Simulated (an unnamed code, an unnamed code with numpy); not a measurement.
# Carriers in GaN (2H polytype, cell built by hand), part 3 of 3

How do electrons and holes move in GaN (2H polytype, cell built by hand)? Find the band edges, their curvature and the transport coefficients against doping.

unnamed code; DFT r2SCAN, scalar-relativistic, plane waves, PAW; PAW set soft_1.

So far, gap on the ground-state mesh (eV): step 2 (a first look on a coarse mesh) 2.27; step 3 (relaxing cell and atoms, k-mesh 9×9×6, smearing width 0.02 eV) 2.35; step 6 (k-mesh 9×9×6, smearing width 0.01 eV, other band count) 2.35.

## 7. Transport from the interpolated bands (continued)

Rigid bands, constant relaxation time; rows that the mesh does not resolve are left out; y agrees with x. Transport, by row, the first 40 of 44 rows:

| T (K) | doping (cm^-3, + holes) | mu - E_VBM (eV) | S x (uV/K) | S z (uV/K) | sigma/tau x (1/(Ω m s)) | sigma/tau z (1/(Ω m s)) | kappa_e/tau x (W/(m K s)) | kappa_e/tau z (W/(m K s)) | S² sigma/tau x (W/(m K² s)) | S² sigma/tau z (W/(m K² s)) | R_H, B along z (cm³/C) | Lorenz number (1e-8 V²/K²) | conductivity mass (m_e) | minority/majority carriers | mean S with tau ~ 1/DOS (uV/K) |
| --- | --- | --- | --- | --- | --- | --- | --- | --- | --- | --- | --- | --- | --- | --- | --- |
| 300 | -1.00e21 | 3.573 | -9 | -8.2 | 6.26e19 | 7.07e19 | 4.63e14 | 5.18e14 | 5.10e9 | 4.79e9 | -0.00627 | 2.46 | 0.432 | 9.80e-62 | 0.2 |
| 300 | -3.00e20 | 3.022 | -15.5 | -17.3 | 2.63e19 | 3.03e19 | 1.88e14 | 2.17e14 | 6.34e9 | 9.07e9 | -0.0207 | 2.39 | 0.306 | 5.70e-52 | -3.8 |
| 300 | -1.00e20 | 2.716 | -28.5 | -28.1 | 1.09e19 | 1.23e19 | 8.01e13 | 8.68e13 | 8.84e9 | 9.74e9 | -0.063 | 2.41 | 0.248 | 2.50e-46 | -6.3 |
| 300 | -3.00e18 | 2.373 | -195.7 | -194.4 | 4.11e17 | 4.57e17 | 2.39e12 | 2.66e12 | 1.57e10 | 1.73e10 | -2.09 | 1.94 | 0.198 | 4.60e-39 | -150.4 |
| 300 | -1.00e18 | 2.337 | -283.4 | -281.7 | 1.38e17 | 1.54e17 | 7.76e11 | 8.66e11 | 1.11e10 | 1.22e10 | -6.26 | 1.88 | 0.197 | 5.70e-38 | -235.4 |
| 300 | -1.00e17 | 2.273 | -478.4 | -476.4 | 1.38e16 | 1.54e16 | 7.66e10 | 8.56e10 | 3.16e9 | 3.51e9 | -62.6 | 1.85 | 0.196 | 6.50e-36 | -429.2 |
| 300 | 1.00e17 | 0.1791 | 809.1 | 826.1 | 1.93e15 | 1.63e15 | 1.11e10 | 9.98e9 | 1.27e9 | 1.11e9 | 82.4 | 1.95 | 1.54 | 6.70e-36 | 765 |
| 300 | 1.00e18 | 0.1195 | 610.8 | 627.8 | 1.93e16 | 1.63e16 | 1.11e11 | 9.98e10 | 7.22e9 | 6.44e9 | 8.24 | 1.95 | 1.54 | 6.60e-38 | 566.7 |
| 300 | 3.00e18 | 0.0909 | 516.3 | 533.2 | 5.80e16 | 4.90e16 | 3.32e11 | 3.00e11 | 1.55e10 | 1.39e10 | 2.75 | 1.95 | 1.54 | 7.30e-39 | 472.2 |
| 300 | 1.00e19 | 0.0591 | 413.1 | 430 | 1.93e17 | 1.64e17 | 1.11e12 | 1.00e12 | 3.30e10 | 3.03e10 | 0.824 | 1.95 | 1.54 | 6.40e-40 | 369.2 |
| 300 | 3.00e19 | 0.0288 | 320 | 336.9 | 5.80e17 | 4.95e17 | 3.37e12 | 3.04e12 | 5.94e10 | 5.62e10 | 0.275 | 1.97 | 1.53 | 6.60e-41 | 276.7 |
| 300 | 1.00e20 | -0.0086 | 222 | 238 | 1.93e18 | 1.69e18 | 1.16e13 | 1.04e13 | 9.50e10 | 9.59e10 | 0.0832 | 2.02 | 1.52 | 4.70e-42 | 180.7 |
| 300 | 3.00e20 | -0.0541 | 143.4 | 154.9 | 5.72e18 | 5.37e18 | 3.65e13 | 3.34e13 | 1.18e11 | 1.29e11 | 0.0285 | 2.11 | 1.51 | 2.70e-43 | 107 |
| 300 | 1.00e21 | -0.1366 | 79 | 79.6 | 1.90e19 | 1.91e19 | 1.29e14 | 1.27e14 | 1.18e11 | 1.21e11 | 0.00883 | 2.25 | 1.48 | 3.30e-45 | 52.8 |
| 600 | -3.00e20 | 3.017 | -31.6 | -32.3 | 2.60e19 | 3.00e19 | 3.75e14 | 4.29e14 | 2.59e10 | 3.12e10 | -0.0209 | 2.4 | 0.31 | 4.40e-26 | -9.1 |
| 600 | -1.00e20 | 2.708 | -56.4 | -58.4 | 1.08e19 | 1.20e19 | 1.49e14 | 1.67e14 | 3.44e10 | 4.11e10 | -0.0627 | 2.3 | 0.251 | 5.30e-23 | -22.4 |
| 600 | -3.00e19 | 2.51 | -111.1 | -111.3 | 3.71e18 | 4.07e18 | 4.63e13 | 5.15e13 | 4.58e10 | 5.04e10 | -0.209 | 2.09 | 0.221 | 8.00e-21 | -64.9 |
| 600 | -1.00e19 | 2.404 | -184.7 | -184.1 | 1.30e18 | 1.43e18 | 1.50e13 | 1.66e13 | 4.42e10 | 4.83e10 | -0.627 | 1.93 | 0.21 | 1.90e-19 | -134.8 |
| 600 | -3.00e18 | 2.323 | -279.8 | -278.9 | 3.95e17 | 4.36e17 | 4.39e12 | 4.87e12 | 3.09e10 | 3.39e10 | -2.09 | 1.86 | 0.207 | 3.00e-18 | -227 |
| 600 | -1.00e18 | 2.261 | -371.8 | -370.9 | 1.32e17 | 1.46e17 | 1.45e12 | 1.61e12 | 1.83e10 | 2.01e10 | -6.27 | 1.83 | 0.206 | 3.00e-17 | -318 |
| 600 | -1.00e17 | 2.139 | -569.1 | -568 | 1.32e16 | 1.47e16 | 1.44e11 | 1.60e11 | 4.29e9 | 4.73e9 | -62.7 | 1.82 | 0.205 | 3.20e-15 | -514.7 |
| 600 | 1.00e17 | 0.4126 | 906.4 | 916.4 | 1.91e15 | 1.81e15 | 2.23e10 | 2.10e10 | 1.57e9 | 1.52e9 | 86.2 | 1.94 | 1.5 | 3.20e-15 | 857.6 |
| 600 | 1.00e18 | 0.2935 | 708 | 718 | 1.91e16 | 1.81e16 | 2.23e11 | 2.10e11 | 9.58e9 | 9.31e9 | 8.62 | 1.94 | 1.5 | 3.20e-17 | 659.3 |
| 600 | 3.00e18 | 0.2366 | 613.4 | 623.4 | 5.73e16 | 5.42e16 | 6.70e11 | 6.29e11 | 2.16e10 | 2.11e10 | 2.87 | 1.94 | 1.5 | 3.50e-18 | 564.7 |
| 600 | 1.00e19 | 0.1739 | 509.9 | 519.8 | 1.91e17 | 1.81e17 | 2.24e12 | 2.10e12 | 4.97e10 | 4.88e10 | 0.862 | 1.95 | 1.5 | 3.10e-19 | 461.3 |
| 600 | 3.00e19 | 0.1158 | 415.8 | 425.5 | 5.73e17 | 5.44e17 | 6.72e12 | 6.32e12 | 9.91e10 | 9.84e10 | 0.288 | 1.95 | 1.5 | 3.40e-20 | 367.6 |
| 600 | 1.00e20 | 0.0493 | 314.4 | 323.1 | 1.91e18 | 1.82e18 | 2.26e13 | 2.13e13 | 1.89e11 | 1.91e11 | 0.0866 | 1.96 | 1.5 | 2.80e-21 | 267.1 |
| 600 | 3.00e20 | -0.0193 | 225.8 | 232.4 | 5.71e18 | 5.57e18 | 6.88e13 | 6.61e13 | 2.91e11 | 3.01e11 | 0.0291 | 2 | 1.49 | 2.50e-22 | 181.3 |
| 600 | 1.00e21 | -0.1203 | 139.5 | 142 | 1.90e19 | 1.90e19 | 2.39e14 | 2.40e14 | 3.71e11 | 3.84e11 | 0.00889 | 2.1 | 1.48 | 1.10e-23 | 102.9 |
| 900 | -3.00e20 | 3.008 | -47.4 | -48.1 | 2.57e19 | 2.96e19 | 5.44e14 | 6.20e14 | 5.78e10 | 6.85e10 | -0.021 | 2.34 | 0.313 | 2.60e-17 | -14.9 |
| 900 | -1.00e20 | 2.694 | -83.5 | -85.9 | 1.06e19 | 1.18e19 | 2.08e14 | 2.34e14 | 7.36e10 | 8.71e10 | -0.0631 | 2.19 | 0.257 | 4.50e-15 | -39.1 |
| 900 | -3.00e19 | 2.486 | -152.1 | -153.3 | 3.57e18 | 3.93e18 | 6.33e13 | 7.12e13 | 8.25e10 | 9.23e10 | -0.21 | 1.99 | 0.229 | 2.20e-13 | -97.3 |
| 900 | -1.00e19 | 2.361 | -233.6 | -234.1 | 1.24e18 | 1.36e18 | 2.08e13 | 2.33e13 | 6.75e10 | 7.47e10 | -0.63 | 1.88 | 0.22 | 3.30e-12 | -176.4 |
| 900 | -3.00e18 | 2.252 | -332.3 | -332.5 | 3.76e17 | 4.15e17 | 6.17e12 | 6.93e12 | 4.16e10 | 4.59e10 | -2.1 | 1.83 | 0.217 | 4.50e-11 | -273.9 |
| 900 | -1.00e18 | 2.163 | -425.5 | -425.6 | 1.26e17 | 1.39e17 | 2.05e12 | 2.30e12 | 2.28e10 | 2.52e10 | -6.3 | 1.82 | 0.216 | 4.20e-10 | -366.7 |
| 900 | -1.00e17 | 1.982 | -623.3 | -623.3 | 1.26e16 | 1.39e16 | 2.05e11 | 2.30e11 | 4.90e9 | 5.41e9 | -63 | 1.81 | 0.216 | 4.40e-8 | -564.2 |
| 900 | 1.00e17 | 0.6679 | 962.7 | 969.1 | 1.91e15 | 1.87e15 | 3.30e10 | 3.23e10 | 1.77e9 | 1.76e9 | 87.8 | 1.92 | 1.49 | 4.40e-8 | 913.3 |
| 900 | 1.00e18 | 0.4892 | 764.3 | 770.7 | 1.91e16 | 1.87e16 | 3.30e11 | 3.23e11 | 1.11e10 | 1.11e10 | 8.78 | 1.92 | 1.49 | 4.40e-10 | 715 |
| 900 | 3.00e18 | 0.4039 | 669.7 | 676.1 | 5.72e16 | 5.61e16 | 9.90e11 | 9.68e11 | 2.56e10 | 2.57e10 | 2.93 | 1.92 | 1.49 | 4.80e-11 | 620.4 |
| 900 | 1.00e19 | 0.3102 | 566 | 572.4 | 1.91e17 | 1.87e17 | 3.30e12 | 3.23e12 | 6.11e10 | 6.13e10 | 0.878 | 1.92 | 1.49 | 4.30e-12 | 516.8 |

Mean of the diagonal. The Seebeck coefficient by p-type doping:

| p-type doping (cm^-3) | 300 K (μV/K) | 600 K (μV/K) | 900 K (μV/K) |
| --- | --- | --- | --- |
| 1.0e17 | 815 | 910 | 965 |
| 1.0e18 | 616 | 711 | 766 |
| 3.0e18 | 522 | 617 | 672 |
| 1.0e19 | 419 | 513 | 568 |
| 3.0e19 | 326 | 419 | 474 |
| 1.0e20 | 227 | 317 | 371 |
| 3.0e20 | 147 | 228 | 279 |
| 1.0e21 | 79.2 | 140 | 185 |

The density of states by energy, zero at the valence-band maximum; read off at these points:

| energy (eV) | density of states (states/eV/cell) |
| --- | --- |
| -1.46 | 3.80 |
| -1.40 | 3.04 |
| -1.20 | 2.55 |
| -1.00 | 2.10 |
| -0.80 | 1.58 |
| -0.60 | 1.22 |
| -0.40 | 0.927 |
| -0.20 | 0.638 |
| 0.00 | 0.052 |
| 0.20 | 0 |
| 0.40 | 0 |
| 0.60 | 0 |
| 0.80 | 0 |
| 1.00 | 0 |
| 1.20 | 0 |
| 1.40 | 0 |
| 1.60 | 0 |
| 1.80 | 0 |
| 2.00 | 0 |
| 2.20 | 0 |
| 2.40 | 0.00400 |
| 2.60 | 0.018 |
| 2.80 | 0.026 |
| 3.00 | 0.032 |
| 3.20 | 0.053 |
| 3.40 | 0.0750 |
| 3.60 | 0.079 |
| 3.80 | 0.117 |

Settings: bands on 18×18×8 points, 1204 star functions (5 a point), sums on 105×105×55; no shift of the gap.

The thermal density-of-states mass of electrons, 0.19 mₑ, agrees with 0.18 mₑ from the curvature and the valley count.

## 8. Summary of results

```
gap                                                      : 2.352 eV, direct
valence-band maximum                                     : Γ
conduction-band minimum                                  : Γ
electron masses (mₑ)                                     : 0.17, 0.188, 0.188
hole masses along [100], from the top branch down (mₑ)   : 2.15, 0.184, 1.11
hole masses along [001], from the top branch down (mₑ)   : 2.03, 2.03, 0.15
Seebeck coefficient at 300 K, p-type 1e19 cm⁻³ (x, y, z) : 413, 413, 430 µV/K
```

In words: GaN (2H polytype, cell built by hand) has a direct gap of 2.35 eV at this level, from Γ to Γ, with conductivity masses of 0.18 mₑ (from the curvature) for electrons and 1.5 mₑ (thermal average) for holes. The conduction valley is nearly isotropic. The valence top is 2-fold degenerate, so holes have several branches whose masses depend on direction. At 1e20 cm⁻³ and 300 K the power factor over τ is larger for holes, by a factor of 10; equal relaxation times are assumed, which favours heavy bands. Between 1e17 and 1e18 cm⁻³ the Seebeck coefficient of holes falls by 198 µV/K, the (k/e) ln 10 = 198 µV/K a decade of a non-degenerate gas. Semilocal functionals usually give gaps that are too small, and light masses that are too light along with them. Spin–orbit coupling is left out, which can shift and split bands of the heavier elements. The PAW files were made for PBE, whichever functional acts on the valence electrons. The cell was built by hand with ideal stacking and relaxed free-standing, without a substrate.

Comparison with the measured values:

```
                                       quantity  measured           r2SCAN
                         lattice constant a (Å)     3.189   3.183 (-0.2 %)
                         lattice constant c (Å)     5.186   5.184 (-0.0 %)
                     band gap (direct gap) (eV)       3.4  2.35 (-1.05 eV)
effective mass (band mass at the minimum) (m_e)       0.2    0.18 (-9.0 %)
```

Measured values from arxiv:1710.05670 (2017), arxiv:2008.11387 (2020) and arxiv:cond-mat/0501724 (2005).

Verdict: The lattice constant a is off by -0.2 %: good agreement. The lattice constant c matches within 0.05 %: good agreement. The band gap is off by -1.05 eV: a clear miss. Local and semilocal functionals usually give gaps below the measured ones. Zero-point and thermal motion shift the measured gap. The effective mass is off by -9.0 %: fair agreement. The grades are ours: good and fair within 0.7 and 1.5 % for the lattice constant a and 0.8 and 2 % for the lattice constant c. Zero-point motion and thermal expansion are not in the computed lattice constants.

Wall times in the study that this comes from, which may hold more runs than are used here (unnamed code, r2SCAN, GaN, 4 atoms, cutoff 600 eV), all on 4 threads of Intel Xeon at 2.50GHz (Skylake/Cascade Lake), shared host:

| run | k-mesh | dense mesh | runs | wall time |
| --- | --- | --- | --- | --- |
| SCF | 6×6×4 | – | 1 | 4.3 s |
| cell relaxation | 9×9×6 | – | 2 | 16 to 43 s each |
| SCF, dense-mesh levels and bands, from a saved state | 9×9×6 | 18×18×8 | 1 | 20 s |
| SCF and states at listed k-points, from a saved state | 9×9×6 | – | 1 | 13 s |

Each time is that of one step. Some steps read the files of earlier runs, which need not all be listed here.

[Launcher and loader lines and one remark on files are left out of these logs.]

[Logs are printed without paths, hosts, clocks, repeated set-up lines and the standing remarks that a program may print on its own settings, such as how far it seeks lower states.]

[Hosts, paths, dates, database ids (printed as entryN), source tags and the programs' standing remarks are cut or masked in the printed files.]
